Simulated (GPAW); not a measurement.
## A GW chain in GPAW: CaO (P6_3/mmc)

How does a plane-wave GW calculation on CaO (P6_3/mmc) run from the first input to the gap?

Method: LDA and many-body steps on it, plane waves, in GPAW 26.7.0.

## Step 1: Starting point

Symmetry: P6_3/mmc, No. 194, hexagonal system. The conventional cell has a = 3.992 Å, b = 3.992 Å, c = 4.785 Å, α = 90.00°, β = 90.00°, γ = 120.00°. Ca has 5 O at 2.30 to 2.39 Å nearest. Nearest to O lie 5 Ca at 2.30 to 2.39 Å. Farther neighbours and most contacts between anions are not listed.

The cell and positions are those that the Materials Project relaxed with its own functionals (PBE, PBE+U or r2SCAN), kept fixed. This is not the form that CaO usually takes at ambient conditions.

## Step 2: Ground state

This step: GPAW 26.7.0; DFT, LDA, plane waves, PAW.

The ground-state density comes first.

The input, run.py:

```python
import json
import numpy as np
from gpaw.mpi import world
from ase import Atoms
from gpaw import GPAW, PW, FermiDirac

atoms = Atoms(['Ca', 'Ca', 'O', 'O'],
    cell=[[3.9919758245, 0.0000000000, 0.0000000000],
      [-1.9959879122, 3.4571524753, 0.0000000000],
      [0.0000000000, 0.0000000000, 4.7848400100]],
    scaled_positions=[[0.3333333333, 0.6666666667, 0.7500000000],
      [0.6666666667, 0.3333333333, 0.2500000000],
      [0.3333333333, 0.6666666667, 0.2500000000],
      [0.6666666667, 0.3333333333, 0.7500000000]],
    pbc=(True, True, True))
calc = GPAW(mode=PW(600),
    xc='LDA',
    kpts={'size': (6, 6, 6), 'gamma': True},
    occupations=FermiDirac(0.001),
    nbands=-8,
    convergence={'density': 1e-6, 'bands': -3},
    maxiter=100,
    txt='gs.txt')
atoms.calc = calc
res = {'energy': atoms.get_potential_energy()}
kpts = calc.get_ibz_k_points()
res['kpts'] = kpts
res['eigenvalues'] = [calc.get_eigenvalues(kpt=k) for k in range(len(kpts))]
res['n_electrons'] = calc.get_number_of_electrons()
calc.write('gs.gpw')

if world.rank == 0:
    with open('result.json', 'w') as f:
        json.dump(res, f, default=lambda x: x.tolist())
```

The run is started by

```sh
mpirun -n 4 gpaw python run.py
```

Numbers of over 12 decimals in the logs are rounded to 6 here.

What it wrote:

```text
__  _  _
 | _ |_)|_||  |
 |__||  | ||/\| - 26.7.0

Input parameters:
  mode=PW(ecut=600.0),
  convergence={'density': 1e-06, 'bands': -3},
  kpts=MonkhorstPack(size=(6, 6, 6), gamma=True),
  maxiter=100,
  nbands=-8,
  occupations=Occupations(name='fermi-dirac', width=0.001, fixmagmom=False),
  xc=XC(name='LDA')
  [... matrices ...]
Diagonalizing LCAO Hamiltonian
Converting LCAO to pw mode

        Ca  O

        O   Ca

Atoms  # Å, Bohr magnetons
|   | symbol |         x |        y |        z |    initial magnetic moments |
| 0 |     Ca | -0.000000 | 2.304768 | 3.588630 | ( 0.0000,  0.0000,  0.0000) |
| 1 |     Ca |  1.995988 | 1.152384 | 1.196210 | ( 0.0000,  0.0000,  0.0000) |
| 2 |      O | -0.000000 | 2.304768 | 1.196210 | ( 0.0000,  0.0000,  0.0000) |
| 3 |      O |  1.995988 | 1.152384 | 3.588630 | ( 0.0000,  0.0000,  0.0000) |

Unit cell  # Å
| periodic |         x |        y |        z |  lengths |     angles |
|      yes |  3.991976 | 0.000000 | 0.000000 | 3.991976 |  90.000000 |
|      yes | -1.995988 | 3.457152 | 0.000000 | 3.991976 |  90.000000 |
|      yes |  0.000000 | 0.000000 | 4.784840 | 4.784840 | 120.000000 |

Number of symmetries: 12
Symmetry operations  # r_c * U_cc + t_c -> r_c
|    | kind |            matrix            |
|  0 |  σ   |  1, 1, 0,  0,-1, 0,  0, 0, 1 |
|  1 |  S6  |  1, 1, 0, -1, 0, 0,  0, 0,-1 |
|  2 |  E   |  1, 0, 0,  0, 1, 0,  0, 0, 1 |
|  3 |  C2  |  1, 0, 0, -1,-1, 0,  0, 0,-1 |
|  4 |  C2  |  0, 1, 0,  1, 0, 0,  0, 0,-1 |
|  5 |  C3  |  0, 1, 0, -1,-1, 0,  0, 0, 1 |
|  6 |  S6  |  0,-1, 0,  1, 1, 0,  0, 0,-1 |
|  7 |  σ   |  0,-1, 0, -1, 0, 0,  0, 0, 1 |
|  8 |  σ   | -1, 0, 0,  1, 1, 0,  0, 0, 1 |
|  9 |  i   | -1, 0, 0,  0,-1, 0,  0, 0,-1 |
| 10 |  C3  | -1,-1, 0,  1, 0, 0,  0, 0, 1 |
| 11 |  C2  | -1,-1, 0,  0, 1, 0,  0, 0,-1 |

BZ-sampling:
  Number of BZ points: 216
  Number of IBZ points: 34

  Monkhorst-Pack size: [6, 6, 6]
  Monkhorst-Pack shift: [0.083333, 0.083333, 0.083333]

K-points  # in reciprocal-cell coordinates
|     |                                coordinates |     weight |
|   0 | (  0.00000000,   0.00000000,   0.00000000) | 0.00462963 |
|   1 | (  0.00000000,   0.00000000,   0.16666667) | 0.00925926 |
|   2 | (  0.00000000,   0.00000000,   0.33333333) | 0.00925926 |
|   3 | (  0.00000000,   0.00000000,   0.50000000) | 0.00462963 |
|   4 | (  0.16666667,   0.00000000,  -0.33333333) | 0.02777778 |
|   5 | (  0.16666667,   0.00000000,  -0.16666667) | 0.02777778 |
|   6 | (  0.16666667,   0.00000000,   0.00000000) | 0.02777778 |
|   7 | (  0.16666667,   0.00000000,   0.16666667) | 0.02777778 |
|   8 | (  0.16666667,   0.00000000,   0.33333333) | 0.02777778 |
|   9 | (  0.16666667,   0.00000000,   0.50000000) | 0.02777778 |
| ... |                                            |            |
|  33 | (  0.50000000,   0.50000000,   0.50000000) | 0.01388889 |

Plane wave coefficients: 2226
Cutoff: 600.0 eV

Spin-components: 1 (collinear spins)
Bands:           24
Projectors:      20
Spin-degeneracy: 2
Datatype:        complex128

  Storage: CPU
  Wave functions: 28_684_032 bytes (7_171_008 per core)
  Projectors: 27_488_864 bytes (6_872_216 per core)
  [... matrices ...]
Parallelization:
  kpt:    4
  domain: 1
  band:   1

Density:
  Valence electrons: 32.0
  Components: 1
  Grid points: [24 24 28]
  Charge: 0.0  # |e|

Potential:
  Grid points: [24 24 28]

species:
  Ca:
    name:    Calcium
    Z:       20.0
    valence: 10
    core:    10
    charge:  0.0  # [|e|]
    compensation charges:
      type: gauss
      rc: 0.37  # [Å]
      lmax: 2
    cutoffs:
      filter: 2.10  # [Å]
      core: 1.17  # [Å]
    projectors
    | kind |    occ | energy [eV] | rcut [Å] |
    |   3s |  2.000 |     -46.826 |    1.175 |
    |   4s |  2.000 |      -3.864 |    1.175 |
    |   3p |  6.000 |     -27.986 |    1.154 |
    |    p |        |      -0.774 |    1.154 |
    |    d |        |       0.000 |    0.937 |

    Using partial waves for Ca as LCAO basis

  O:
    name:    Oxygen
    Z:       8.0
    valence: 6
    core:    2
    charge:  0.0  # [|e|]
    compensation charges:
      type: gauss
      rc: 0.21  # [Å]
      lmax: 2
    cutoffs:
      filter: 1.17  # [Å]
      core: 0.83  # [Å]
    projectors
    | kind |    occ | energy [eV] | rcut [Å] |
    |   2s |  2.000 |     -23.752 |    0.688 |
    |   2p |  4.000 |      -9.195 |    0.598 |
    |    s |        |       3.459 |    0.688 |
    |    p |        |      18.016 |    0.598 |
    |    d |        |       0.000 |    0.619 |

    Using partial waves for O as LCAO basis

Reference energy: -40988.641845  # eV

eigensolver:
  PPCG
  Converge bands: -3
  niter=2

density mixing:
  MSR1-Mixer
  Pratt-step length: 0.05
  Maximum mixing coefficient: 0.75
  Old densities: 10
  SVD Regularization: 0.005
  Good broyden scale: 1.0
  Trust region scale: 1.0
  Backstep threshold: 4.0
  History deletion threshold: 6.0
  Fourier metric: weight=20.0, sigma=0.015

occupation numbers:
  Fermi-Dirac:
    width: 0.0010  # eV

poisson solver:
  ecut: 4800.0  # eV

xc functional:
  name: None

Initialization done in: 1.150 s

convergence criteria:
- Maximum integral of absolute [dens]ity change: 1e-06 electrons / valence electron
- Maximum [total energy] change in last 3 cyles: 0.0005 eV / valence electron
- Maximum integral of absolute [eigenst]ate change: 4e-08 eV^2 / valence electron
maximum number of iterations: 100

SCF iterations
|iter     |     time |      energy | eigst |  dens |
|iter:   1|  |  -31.858313 | +2.27 |       |
|iter:   2|  |  -30.886933 | +0.59 | -0.92 |
|iter:   3|  |  -28.546076 | +0.12 | -0.97 |
|iter:   4|  |  -28.453095 | -0.34 | -1.41 |
|iter:   5|  |  -28.424599 | -0.69 | -1.68 |
|iter:   6|  |  -28.424392 | -1.26 | -2.70 |
|iter:   7|  |  -28.424438c| -1.83 | -3.07 |
|iter:   8|  |  -28.424436c| -2.11 | -3.99 |
|iter:   9|  |  -28.424436c| -1.92 | -4.73 |
|iter:  10|  |  -28.424436c| -2.48 | -5.30 |
|iter:  11|  |  -28.424436c| -3.03 | -5.84 |
|iter:  12|  |  -28.424436c| -3.39 | -6.61c|
|iter:  13|  |  -28.424436c| -4.02 | -7.14c|
|iter:  14|  |  -28.424436c| -4.56 | -8.26c|
|iter:  15|  |  -28.424436c| -4.77 | -8.76c|
|iter:  16|  |  -28.424436c| -5.22 | -9.69c|
|iter:  17|  |  -28.424436c| -5.58 |-10.18c|
|iter:  18|  |  -28.424436c| -5.80 |-10.96c|
|iter:  19|  |  -28.424436c| -6.48 |-11.57c|
|iter:  20|  |  -28.424436c| -6.91 |-11.78c|
|iter:  21|  |  -28.424436c| -7.30 |-12.14c|
|iter:  22|  |  -28.424436c| -7.47c|-12.32c|

Converged in 22 steps
SCF loop duration: 18.598 s (0.845 s/step)
Energy contributions relative to reference atoms: (reference = -40988.641845)
  [... matrices ...]
Energy contributions:
  Kinetic:          21.778162
  Coulomb:         -17.222810
  Zero:             -1.120937
  External:          0.000000
  Xc:              -31.858851
  Entropy:          -0.000000
  Spinorbit:         0.000000
  ----------------------------
  Free energy:     -28.424436
  Extrapolated:    -28.424436

dipole moment: (0.000001, 0.000002, 0.000002)  # |e|*Ang

Fermi level: 3.078
Eigenvalues  # (at kpt = [0.000, 0.000, 0.000])
| band index |      eig [eV] | occ [0-2] |
|          0 |       -34.166 |     2.000 |
|        ... |               |           |
|          8 |       -12.103 |     2.000 |
|          9 |       -11.901 |     2.000 |
|         10 |         1.798 |     2.000 |
|         11 |         1.798 |     2.000 |
|         12 |         1.843 |     2.000 |
|         13 |         1.843 |     2.000 |
|         14 |         1.871 |     2.000 |
|         15 |         2.983 |     2.000 |
|         16 |         5.983 |     0.000 |
|         17 |         9.013 |     0.000 |
|         18 |         9.013 |     0.000 |
|         19 |        10.595 |     0.000 |
|         20 |        10.633 |     0.000 |
|         21 |        11.309 |     0.000 |
|         22 |        11.422 |     0.000 |
|         23 |        11.423 |     0.000 |

Gap: 3.001 eV
Transition (v -> c):
  (s=0, k=0, n=15, [0.00, 0.00, 0.00]) -> (s=0, k=0, n=16, [0.00, 0.00, 0.00])
No difference between direct/indirect transitions
# Writing to gs.gpw (mode='')
  [... matrices ...]
```

Run time: 22 s. Hardware: 4 MPI ranks of Arm Neoverse V1, shared host; peak memory 0.69 GiB; 86 s of CPU time.

This step gave:

```yaml
total_energy: -28.42 eV
gap: 3.001 eV
k_of_the_valence_top: 0, 0, 0
k_of_the_conduction_bottom: 0, 0, 0
least_direct_gap: 3.001 eV
```

The gap is direct, at Γ.

## Step 3: Bands along the symmetry lines

The cheap functional maps the bands first; the places of the edges decide which points the dearer methods must see.

The input, run.py:

```python
import json
import numpy as np
from gpaw.mpi import world
from gpaw import GPAW

path = [[0.000000, 0.000000, 0.000000],
    [0.062500, 0.000000, 0.000000],
    [0.125000, 0.000000, 0.000000],
    [0.187500, 0.000000, 0.000000],
    [0.250000, 0.000000, 0.000000],
    [0.312500, 0.000000, 0.000000],
    [0.375000, 0.000000, 0.000000],
    [0.437500, 0.000000, 0.000000],
    [0.500000, 0.000000, 0.000000],
    [0.479167, 0.041667, 0.000000],
    [0.458333, 0.083333, 0.000000],
    [0.437500, 0.125000, 0.000000],
    [0.416667, 0.166667, 0.000000],
    [0.395833, 0.208333, 0.000000],
    [0.375000, 0.250000, 0.000000],
    [0.354167, 0.291667, 0.000000],
    [0.333333, 0.333333, 0.000000],
    [0.291667, 0.291667, 0.000000],
    [0.250000, 0.250000, 0.000000],
    [0.208333, 0.208333, 0.000000],
    [0.166667, 0.166667, 0.000000],
    [0.125000, 0.125000, 0.000000],
    [0.083333, 0.083333, 0.000000],
    [0.041667, 0.041667, 0.000000],
    [0.000000, 0.000000, 0.000000],
    [0.000000, 0.000000, 0.062500],
    [0.000000, 0.000000, 0.125000],
    [0.000000, 0.000000, 0.187500],
    [0.000000, 0.000000, 0.250000],
    [0.000000, 0.000000, 0.312500],
    [0.000000, 0.000000, 0.375000],
    [0.000000, 0.000000, 0.437500],
    [0.000000, 0.000000, 0.500000],
    [0.062500, 0.000000, 0.500000],
    [0.125000, 0.000000, 0.500000],
    [0.187500, 0.000000, 0.500000],
    [0.250000, 0.000000, 0.500000],
    [0.312500, 0.000000, 0.500000],
    [0.375000, 0.000000, 0.500000],
    [0.437500, 0.000000, 0.500000],
    [0.500000, 0.000000, 0.500000],
    [0.479167, 0.041667, 0.500000],
    [0.458333, 0.083333, 0.500000],
    [0.437500, 0.125000, 0.500000],
    [0.416667, 0.166667, 0.500000],
    [0.395833, 0.208333, 0.500000],
    [0.375000, 0.250000, 0.500000],
    [0.354167, 0.291667, 0.500000],
    [0.333333, 0.333333, 0.500000],
    [0.291667, 0.291667, 0.500000],
    [0.250000, 0.250000, 0.500000],
    [0.208333, 0.208333, 0.500000],
    [0.166667, 0.166667, 0.500000],
    [0.125000, 0.125000, 0.500000],
    [0.083333, 0.083333, 0.500000],
    [0.041667, 0.041667, 0.500000],
    [0.000000, 0.000000, 0.500000],
    [0.500000, 0.000000, 0.500000],
    [0.500000, 0.000000, 0.437500],
    [0.500000, 0.000000, 0.375000],
    [0.500000, 0.000000, 0.312500],
    [0.500000, 0.000000, 0.250000],
    [0.500000, 0.000000, 0.187500],
    [0.500000, 0.000000, 0.125000],
    [0.500000, 0.000000, 0.062500],
    [0.500000, 0.000000, 0.000000],
    [0.333333, 0.333333, 0.500000],
    [0.333333, 0.333333, 0.437500],
    [0.333333, 0.333333, 0.375000],
    [0.333333, 0.333333, 0.312500],
    [0.333333, 0.333333, 0.250000],
    [0.333333, 0.333333, 0.187500],
    [0.333333, 0.333333, 0.125000],
    [0.333333, 0.333333, 0.062500],
    [0.333333, 0.333333, 0.000000]]
calc = GPAW('gs.gpw').fixed_density(kpts=path,
    symmetry='off',
    nbands=26,
    convergence={'bands': 22},
    txt='bands.txt')
res = {}
kpts = calc.get_ibz_k_points()
res['kpts'] = kpts
res['eigenvalues'] = [calc.get_eigenvalues(kpt=k) for k in range(len(kpts))]
res['n_electrons'] = calc.get_number_of_electrons()

if world.rank == 0:
    with open('result.json', 'w') as f:
        json.dump(res, f, default=lambda x: x.tolist())
```

The run is started by

```sh
mpirun -n 4 gpaw python run.py
```

What it wrote:

```text
Diagonalizing LCAO Hamiltonian
Converting LCAO to pw mode
convergence criteria:
- Maximum integral of absolute [eigenst]ate change: 4e-08 eV^2 / valence electron
maximum number of iterations: 100

SCF iterations
|iter     |     time |      energy | eigst |  dens |
|iter:   1|  |             | +2.25 |       |
|iter:   2|  |             | +0.89 |       |
|iter:   3|  |             | +0.21 |       |
[...]
|iter:  36|  |             | -7.17 |       |
|iter:  37|  |             | -7.30 |       |
|iter:  38|  |             | -7.43c|       |
SCF steps: 38
  __  _  _
 | _ |_)|_||  |
 |__||  | ||/\| - 26.7.0

Input parameters:
  mode=PW(ecut=600.0),
  convergence={'bands': 22},
  gpts=array([24, 24, 28]),
  kpts=KPoints(kpts=array([[0.      , 0.      , 0.      ],
         [0.0625  , 0.      , 0.      ],
         [0.125   , 0.      , 0.      ],
         [0.1875  , 0.      , 0.      ],
[...]
[0.479167, 0.041667, 0.      ],
         [0.458333, 0.083333, 0.      ],
[...]
[0.416667, 0.166667, 0.      ],
[...]
[0.5     , 0.      , 0.0625  ],
         [0.5     , 0.      , 0.      ],
[...]
[0.333333, 0.333333, 0.125   ],
         [0.333333, 0.333333, 0.0625  ],
         [0.333333, 0.333333, 0.      ]])),
  maxiter=100,
  nbands=26,
  occupations=Occupations(name='fermi-dirac', width=0.001, fixmagmom=False),
  parallel={},
  symmetry=Symmetry(point_group=False, time_reversal=False),
  xc=XC(name='LDA')
  [... matrices ...]
timing:  # [seconds]
  Total: 0.029  # ━━━━━━━━━━━━━━━━━━━━━━━━━━━━━━━━━━━━━━━━━━━━━━━━━━━━━━━━━━━
```

Wall time 67 s (4 MPI ranks); peak memory 0.8 GiB.

This step gave:

| Property | Result |
| --- | --- |
| gap | 3.001 eV |
| k of the valence top | 0, 0, 0 |
| k of the conduction bottom | 0, 0, 0 |
| least direct gap | 3.001 eV |

The gap is 3.001 eV, as in the run before at this level.

The electronic bands at the labelled points (eV, zero at the top of the highest filled band):

```csv
point,band 13,band 14,band 15,band 16,band 17,band 18,band 19,band 20
Γ,-1.14,-1.14,-1.11,0.00,3.00,6.03,6.03,7.61
halfway,-1.05,-1.04,-0.75,-0.25,4.41,5.51,5.68,7.19
M,-0.85,-0.85,-0.61,-0.37,4.55,5.14,5.14,7.53
halfway,-0.95,-0.82,-0.63,-0.33,4.21,4.24,6.31,7.37
K,-1.18,-0.72,-0.72,-0.28,3.91,3.92,7.15,7.29
halfway,-1.01,-0.94,-0.67,-0.31,4.58,4.96,6.18,7.01
Γ,-1.14,-1.14,-1.11,0.00,3.00,6.03,6.03,7.61
halfway,-1.23,-1.21,-1.21,-0.81,3.60,6.46,6.59,6.59
A,-1.28,-1.28,-1.28,-1.28,4.82,4.82,7.67,7.67
halfway,-1.11,-1.11,-1.03,-1.03,5.57,5.57,7.44,7.44
L,-1.05,-1.05,-0.75,-0.75,5.22,5.22,7.21,7.21
halfway,-1.02,-1.02,-0.81,-0.81,4.89,4.89,7.41,7.41
H,-0.94,-0.94,-0.90,-0.90,4.62,4.62,7.36,7.36
halfway,-1.09,-1.09,-0.98,-0.98,5.51,5.51,7.53,7.53
A,-1.28,-1.28,-1.28,-1.28,4.82,4.82,7.67,7.67
jump to L,-1.05,-1.05,-0.75,-0.75,5.22,5.22,7.21,7.21
halfway,-1.06,-0.84,-0.76,-0.53,4.75,5.33,5.79,7.48
M,-0.85,-0.85,-0.61,-0.37,4.55,5.14,5.14,7.53
jump to H,-0.94,-0.94,-0.90,-0.90,4.62,4.62,7.36,7.36
halfway,-1.16,-0.83,-0.83,-0.54,4.13,4.44,6.87,7.58
K,-1.18,-0.72,-0.72,-0.28,3.91,3.92,7.15,7.29
```

## Step 4: Empty states on the mesh, 3×3×4 mesh, 232 bands

The sums over transitions need many empty states on a uniform mesh; this step solves for them.

The input, run.py:

```python
import json
import numpy as np
from gpaw.mpi import world
from gpaw import GPAW

calc = GPAW('gs.gpw').fixed_density(kpts={'size': (3, 3, 4), 'gamma': True},
    parallel={'domain': 1, 'band': 1},
    txt='nscf.txt')
calc.diagonalize_full_hamiltonian(nbands=232)
calc.write('full.gpw', mode='all')
res = {}
kpts = calc.get_ibz_k_points()
res['kpts'] = kpts
res['eigenvalues'] = [calc.get_eigenvalues(kpt=k) for k in range(len(kpts))]
res['n_electrons'] = calc.get_number_of_electrons()

if world.rank == 0:
    with open('result.json', 'w') as f:
        json.dump(res, f, default=lambda x: x.tolist())
```

The run is started by

```sh
mpirun -n 4 gpaw python run.py
```

What it wrote:

```text
Diagonalizing LCAO Hamiltonian
Converting LCAO to pw mode
convergence criteria:
- Maximum integral of absolute [eigenst]ate change: 4e-08 eV^2 / valence electron
maximum number of iterations: 100

SCF iterations
|iter     |     time |      energy | eigst |  dens |
|iter:   1|  |             | +2.11 |       |
|iter:   2|  |             | +0.76 |       |
|iter:   3|  |             | +0.01 |       |
[...]
|iter:  48|  |             | -6.69 |       |
|iter:  49|  |             | -6.75 |       |
[... further lines of this kind ...]
|iter:  58|  |             | -7.45c|       |
SCF steps: 58
  __  _  _
 | _ |_)|_||  |
 |__||  | ||/\| - 26.7.0

Input parameters:
  mode=PW(ecut=600.0),
  convergence={'density': 1e-06, 'bands': -3},
  gpts=array([24, 24, 28]),
  kpts=MonkhorstPack(size=(3, 3, 4), gamma=True),
  maxiter=100,
  nbands=24,
  occupations=Occupations(name='fermi-dirac', width=0.001, fixmagmom=False),
  parallel={'domain': 1, 'band': 1},
  xc=XC(name='LDA')
Matrix size: 2197x2197
# Writing to full.gpw (mode='all')
  [... matrices ...]

timing:  # [seconds]
  Total: 34.556  # ━━━━━━━━━━━━━━━━━━━━━━━━━━━━━━━━━━━━━━━━━━━━━━━━━━━━━━━━━━
```

The job ended after 51 s (4 MPI ranks; peak memory 2.2 GiB; 3.4 min of CPU time).

Numbers from this step:

```
gap                                                           : 3.001 eV
k of the valence top                                          : 0, 0, 0
k of the conduction bottom                                    : 0, 0, 0
least direct gap                                              : 3.001 eV
k points computed                                             : 10
lowest point of the top converged band, above the valence top : 118.1721 eV
```

On this mesh the gap is 3.001 eV.

(Part 1 of 2 ends here.)

[Paths, hosts, dates, memory and timing lines, banners, echoed tables and standing remarks are left out of the program output.]

[Logs are printed without paths, hosts, clocks, repeated set-up lines and the standing remarks that a program may print on its own settings, such as how far it seeks lower states.]

[Runs of the session that timed out or met a known fault of the program may be left out.]

[Hosts, paths, dates, database ids (printed as entryN), source tags and the programs' standing remarks are cut or masked in the printed files.]
